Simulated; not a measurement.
# The interstitial F_i (void) in SiC (P6_3mc) at charge −1, part 2 of 2

Wanted: the geometry of F_i (void) at charge −1 in SiC (P6_3mc), and the states that it brings. We take a cell of 108 host atoms with 1 F put in.

Plane-wave PAW DFT, r2SCAN; relaxation and single points of a defect supercell at fixed charge in a uniform background.

So far: The starting structure; Relaxing the atoms, r2SCAN.

### Step 3. Single point on the relaxed structure

Level of this step: plane-wave PAW DFT, r2SCAN; single point of a charged defect supercell on the structure relaxed with r2SCAN; PAW set soft_1.

The relaxed structure is kept and the sampling changed to a 2×2×2 shifted mesh. This run also reports how far each state near the gap is spread.

The sampling is now a 2×2×2 shifted mesh.

Input file qm1.point/input.yaml:

```yaml
crystal:
  checkpoint: "../qm1.relax.run"
  host: checkpoint
total_charge: -1
basis:
  ecutwfc: 500
  xc_grid: 2
hamiltonian:
  xc: r2scan
  pseudopotentials: { kind: paw, paw: { folder: soft_1 } }
kpoints:
  mp_grid: { grid: [2, 2, 2], shift: [0.5, 0.5, 0.5] }
scf:
  occupations: { method: fermi_dirac, width: 0.01 }
  max_iter: 60
output:
  forces: true
  eigenvalues: true
  charged_corrections:
    epsilon: [7.09, 7.09, 7.35]
    static_epsilon: [10.43, 10.43, 10.95]
    defect_position: [0.111111, 0.222222, 0.437048]
  eigenstates: { localisation: true }
  populations: true
  band_densities: [{ bands: [v1, v1] }, { bands: [c1, c1] }]
  write_density: true
  write_potential: true
  volumetric_format: npy
  elf: true
checkpoint:
  read: "../qm1.relax.run"
  write: "../qm1.point.run"
  compress: false
  write_wavefunctions: false
  write_every: 100000
```

The run is started by

```console
$ dft run input.yaml --threads 4 --pin off --max-ram 15073MiB --backend cpu --events-out ev --progress --plain --runs-dir out
```

Numbers of over 12 decimals in the logs are rounded to 6 here.

Log:

```text
[...]
crystal.checkpoint: the structure is that of <dir>, a `relax` run, at its step 6: its result, under r2scan at a charge of -1 e; 109 atoms read, 0 with a starting moment; crystal.structure_sha256 for this input is
[...]
Crystal: 109 atoms, lattice volume = 1116.095 Å³
Basis set: ecut = 500 eV, 28399 PW (Γ), exchange–correlation on 144×144×240 points (8 copies of the dense FFT grid, shifted against one another)
Bands: 329, of which v1, the nominal top of the filled ones, is band 220 counted from 1 (219 counted from 0)
Symmetry: 1 space group operations
[...]
k-points: 4 of 8 (time reversal used)
[...]
SCF iter   7: F=-48927.179007 eV  HF=-48927.179007 eV  |F-HF|=1.99e-9  |Δ(HF+E_count)|=   8.04e-8  Δρ=9.36e-7  dr2=9.11e-9  dr2_τ=8.13e-10  ethr=2.27e-11  ⟨swp⟩=14.2  Hψ=9667  notcnv=0
SCF 1 converged in 7 iterations: F = -48927.179007 eV  dr2 = 9.11e-9
[...]
SCF converged after 7 iterations
Free energy (F): -48927.179007 eV
[...]
Internal energy: -48927.179007 eV  (E = F + TS)
E sigma→0 (E₀):  -48927.179007 eV
Fermi energy:    10.788120 eV
[...]
--- Forces (eV/Å), atoms counted from 1 ---
  atom   1  Si     0.04010003    -0.02261252     0.03200092
  atom   2  Si    -0.03895993     0.03082569     0.04639667
  [... 2 atoms left out ...]
  atom   5  Si     0.01526641    -0.05165983     0.02650409
  [... 2 atoms left out ...]
  atom   8  C      0.08315547     0.01066131    -0.02497508
  [... 5 atoms left out ...]
  atom  14  Si    -0.04748958     0.04465259     0.03396104
  [... 2 atoms left out ...]
  atom  17  Si     0.02084815    -0.01380141     0.00067266
  [... 2 atoms left out ...]
  atom  20  C      0.03656001    -0.01721454    -0.05884240
  [... 32 atoms left out ...]
  atom  53  Si     0.06033995     0.01698605     0.02938143
  [... 2 atoms left out ...]
  atom  56  C      0.03843657    -0.08695861    -0.02486607
  [... 17 atoms left out ...]
  atom  74  Si    -0.05679172     0.01798891     0.03261865
  [... 34 atoms left out ...]
  atom 109  F     -0.00805399    -0.00253741     0.04710548
  max |Σ_I F_I| component: 5.43e-2 eV/Å
[...]
F Makov-Payne    = n/a  (the rows are of the electrons' constant alone; dft place-levels tells what screens the charge)
[...]
--- Band table (eV) ---
[...]
[... further k-points left out ...]
--- Löwdin populations: 109 sites ---
  site symbol       q [e]
     0     Si      2.9402
     1     Si      2.9544
  [... 2 atoms left out ...]
     4     Si      2.9011
  [... 2 atoms left out ...]
     7      C      4.9604
  [... 5 atoms left out ...]
    13     Si      2.9536
  [... 2 atoms left out ...]
    16     Si      2.9025
  [... 2 atoms left out ...]
    19      C      4.9599
  [... 32 atoms left out ...]
    52     Si      2.9008
  [... 2 atoms left out ...]
    55      C      4.9604
  [... 17 atoms left out ...]
    73     Si      2.9536
  [... 34 atoms left out ...]
   108      F      7.4390
  spilling = 0.010248 (of n_electrons = 440.000000)
--- Band densities, each state counted as filled ---
  window                                       electrons  max residual (eV)  cut levels
  bands: [v1, v1]                               2.000000             1.4e-9           0
  bands: [c1, c1]                               2.000000             1.8e-4           0
```

Wall time 3.8 min (4 threads of Arm Neoverse V1, shared host); peak memory 8 GiB.

Under r2SCAN at a 2×2×2 shifted mesh the largest force component on this structure is 0.09 eV/Å.

States next to the filling edge at the first k-point, on the run's own zero (eigenstates.tsv). The participation number counts the atoms that a state is spread over, of 109; bands count from 0.

| spin | band | energy (eV) | occupation | participation | largest share on | share |
| --- | --- | --- | --- | --- | --- | --- |
| both | 214 | 8.842 | 2.00 | 58.4 | C23 | 0.05 |
| both | 215 | 8.877 | 2.00 | 67.4 | C11 | 0.03 |
| both | 216 | 9.019 | 2.00 | 79.3 | C23 | 0.02 |
| both | 217 | 9.039 | 2.00 | 73.3 | C59 | 0.03 |
| both | 218 | 9.172 | 2.00 | 55.0 | C11 | 0.06 |
| both | 219 | 9.271 | 2.00 | 67.9 | C83 | 0.04 |
| both | 220 | 12.295 | 0.00 | 85.2 | Si28 | 0.02 |
| both | 221 | 12.329 | 0.00 | 76.4 | Si64 | 0.02 |
| both | 222 | 12.603 | 0.00 | 87.5 | Si63 | 0.02 |
| both | 223 | 12.692 | 0.00 | 74.1 | Si39 | 0.03 |
| both | 224 | 12.908 | 0.00 | 100.1 | Si28 | 0.01 |

Under r2SCAN at the first k-point of a 2×2×2 shifted mesh, the highest filled state is spread over 68 of 109 atoms, and the lowest empty one, 3.02 eV above it, is spread over 85 of 109 atoms.

Löwdin populations of the atoms near the centre, and their excess over far atoms of the same element, which can also hold differences between inequivalent host sites (the log counts sites from 0):

| atom | distance from the centre (Å) | electrons | excess |
| --- | --- | --- | --- |
| F109 | 0.30 | 7.439 | - |
| Si53 | 1.99 | 2.901 | -0.046 |
| Si5 | 1.99 | 2.901 | -0.045 |
| Si17 | 2.00 | 2.902 | -0.044 |
| C56 | 2.09 | 4.960 | -0.022 |
| C8 | 2.09 | 4.960 | -0.022 |
| C20 | 2.10 | 4.960 | -0.023 |
| Si2 | 2.38 | 2.954 | 0.008 |

Smooth density of the highest filled band in the ac plane at fractional y = 0.222, through the centre, with atoms of Si and C and F within 0.45 Å of it.

Ten steps, logarithmic in the rise over the least value, from '0' (0.00 × 1e-2 Å⁻³) to '9' (1.88 × 1e-2 Å⁻³), each cell a mean:
```
23442100123331000123321001
00000122100000222100001232
21001344321012344321012343
32112344432113455432123444
12331122223432222234421222
46764100246764101467752001
68987532468887522579876423
46788752356788631356898632
11344432212344321113454322
42001356641001355420013566
74102589863013578751025799
74343589863113578752025799
35997445431001234431002455
25996234431001344320002444
52333578752003577531014677
53112688753113677631125787
32001355531002454321013555
21000112210000011110000122
42112234442112234431112344
43213455543123445442124455
22342223222331222223321222
14676310024664200135663100
14676310024775310135764200
45775311246764211356753212
```
Columns run along a (9.2 Å), rows up along c (15.1 Å). Atoms in or near the plane, at fractional coordinates: Si at (0.11, 0.83), Si at (0.11, 0.17), C at (0.11, 0.71), C at (0.11, 0.04), Si at (0.45, 0.83), Si at (0.44, 0.17), C at (0.45, 0.71), C at (0.44, 0.04), Si at (0.78, 0.83), Si at (0.78, 0.17), C at (0.78, 0.71), C at (0.78, 0.04), F at (0.11, 0.46).

Smooth density of the lowest empty band in the ac plane at fractional y = 0.222, through the centre, with atoms of Si and C and F within 0.45 Å of it.

Values in units of 1e-3 Å⁻³, 13 rows by 16 columns, each cell a mean:
```
 2.2  0.3  0.7  1.5  2.3  1.8  0.7  0.8  2.3  4.3  3.3  1.0  0.5  1.5  3.9  5.0
 0.5  0.3  0.3  0.3  0.4  0.6  0.6  0.6  0.7  0.5  0.4  0.4  0.6  0.8  0.7  0.5
 1.3  0.5  0.4  0.4  0.5  0.8  0.7  0.5  1.3  1.2  0.8  0.7  0.4  1.0  1.6  1.4
 0.8  1.2  1.1  0.5  0.3  0.4  2.4  2.6  0.8  0.4  0.4  0.7  2.4  1.8  0.4  0.6
 0.3  0.2  0.3  1.2  2.0  1.2  0.3  0.2  0.5  1.5  1.6  0.7  0.2  0.5  0.6  0.6
 0.2  0.0  0.1  0.3  0.6  0.4  0.2  0.1  0.2  0.7  0.7  0.2  0.1  0.1  0.2  0.4
 0.2  0.8  0.6  0.2  0.5  1.0  1.1  0.9  0.7  0.5  0.6  0.9  1.1  1.1  0.8  0.4
 0.3  0.5  0.5  0.3  0.7  0.7  0.5  0.5  0.8  1.2  1.1  0.6  0.6  1.0  1.7  1.4
 1.5  1.8  1.9  1.5  0.7  1.6  2.8  3.1  2.3  1.0  1.3  2.3  3.0  3.1  1.7  0.7
 3.1  5.6  5.2  2.7  0.7  3.4  8.8 10.0  5.2  1.1  1.6  6.1  9.8  7.7  2.6  0.6
 3.6  4.0  3.2  3.1  2.5  3.7  5.7  5.0  2.4  2.2  3.3  4.9  5.2  3.3  1.3  1.6
 2.8  2.5  1.5  3.8  4.6  4.6  3.6  1.7  1.8  2.9  4.2  4.4  2.1  1.9  2.1  2.1
 2.5  3.6  5.1  3.2  1.8  1.4  5.1  6.1  3.9  2.6  2.0  1.6  4.7  6.6  2.7  2.6
```
Columns run along a (9.2 Å), rows up along c (15.1 Å). Atoms in or near the plane, at fractional coordinates: Si at (0.11, 0.83), Si at (0.11, 0.17), C at (0.11, 0.71), C at (0.11, 0.04), Si at (0.45, 0.83), Si at (0.44, 0.17), C at (0.45, 0.71), C at (0.44, 0.04), Si at (0.78, 0.83), Si at (0.78, 0.17), C at (0.78, 0.71), C at (0.78, 0.04), F at (0.11, 0.46).

Electrostatic potential energy in the ac plane at fractional y = 0.222, through the centre, with atoms of Si and C and F within 0.45 Å of it. With pseudopotentials it is smooth inside the atoms' cores, unlike the true potential.

Ten even steps from '0' (-31 eV) to '9' (13 eV), each cell a mean:
```
89999877789999877899999877
99999999999999999999999999
87556899986557899986568999
72341589861432789842524898
73232699962323799852325899
98667999997668999987578999
85003899983004899961017999
86225876785226876873237767
89999987899999877899999877
99999999999999999999999999
99999988899999988999999988
88889876789999876899999877
84003877889999877899999877
96225999999999999999999999
99999988999999988999999988
89999876789999876899999767
89999887889999877899999877
99999999999999999999999999
97556899986557899986568999
72341589861432789842424899
73232699962323799852325899
98667999997568999987578999
85003899983005899971017999
86214876784126876773137767
```
Columns run along a (9.2 Å; values clipped at the 3rd and 97th percentile), rows up along c (15.1 Å). Atoms in or near the plane, at fractional coordinates: Si at (0.11, 0.83), Si at (0.11, 0.17), C at (0.11, 0.71), C at (0.11, 0.04), Si at (0.45, 0.83), Si at (0.44, 0.17), C at (0.45, 0.71), C at (0.44, 0.04), Si at (0.78, 0.83), Si at (0.78, 0.17), C at (0.78, 0.71), C at (0.78, 0.04), F at (0.11, 0.46).

From the caveats of place-levels on the r2SCAN run of this state at a 2×2×2 shifted mesh, each cut to its opening words:

- charge −1: how wide its charge is, is not read beside other atoms or cores, and a band state would take no correction

### Step 4. Outcome

| Quantity | Value |
| --- | --- |
| charge | −1 |
| total moment | none, the run has no spin polarisation |
| energy gained in the first finished relaxation of this state as set up | 4.64 eV, from the start as set up |
| largest displacement from the places given at the start | 0.30 Å |
| neighbours of F109 | Si 1.86, Si 1.86, Si 1.87, C 2.26, C 2.26, C 2.26, C 2.29, C 2.29, C 2.29 Å |
| highest filled state at the first k-point | spread over 68 of 109 atoms |
| lowest empty state at the first k-point | 3.02 eV above it, spread over 85 of 109 atoms |

**Reading.** At charge −1 the cell relaxes by 4.64 eV from its start (a figure that depends in part on that start) in its first finished relaxation; after the last one (r2SCAN) atoms stand up to 0.30 Å from the places given at the start; at the first k-point the highest filled state is spread over 68 of 109 atoms and the lowest empty one lies 3.02 eV above it. place-levels (r2SCAN) holds charge −1 at 0 μB, and puts (0/−1) at 0.03 eV above the valence top, with a gap of 2.37 eV. The energy fell by 4.639 eV from the randomly displaced start; against the sites as typed, F109 ends farthest off, by 0.30 Å, once the mean shift is taken out. Against a neutral run at the same places, place-levels reads the difference in charge as wide (3.27 Å where it is widest against the cell, wide from 1.39 Å); the carrier so read can be that of either run. Keep in mind: r2SCAN makes the gap too small and tends to spread out bound carriers.

[Logs are printed without paths, hosts, clocks, repeated set-up lines and the standing remarks that a program may print on its own settings, such as how far it seeks lower states.]

[Hosts, paths, dates, database ids (printed as entryN), source tags and the programs' standing remarks are cut or masked in the printed files.]

[A defect's name tells the site on which it was built; relaxed atoms can leave that site.]

[For some hosts the program warned that the k-mesh of the response run may be too coarse for force constants and the static dielectric constant; such warnings are not shown here.]
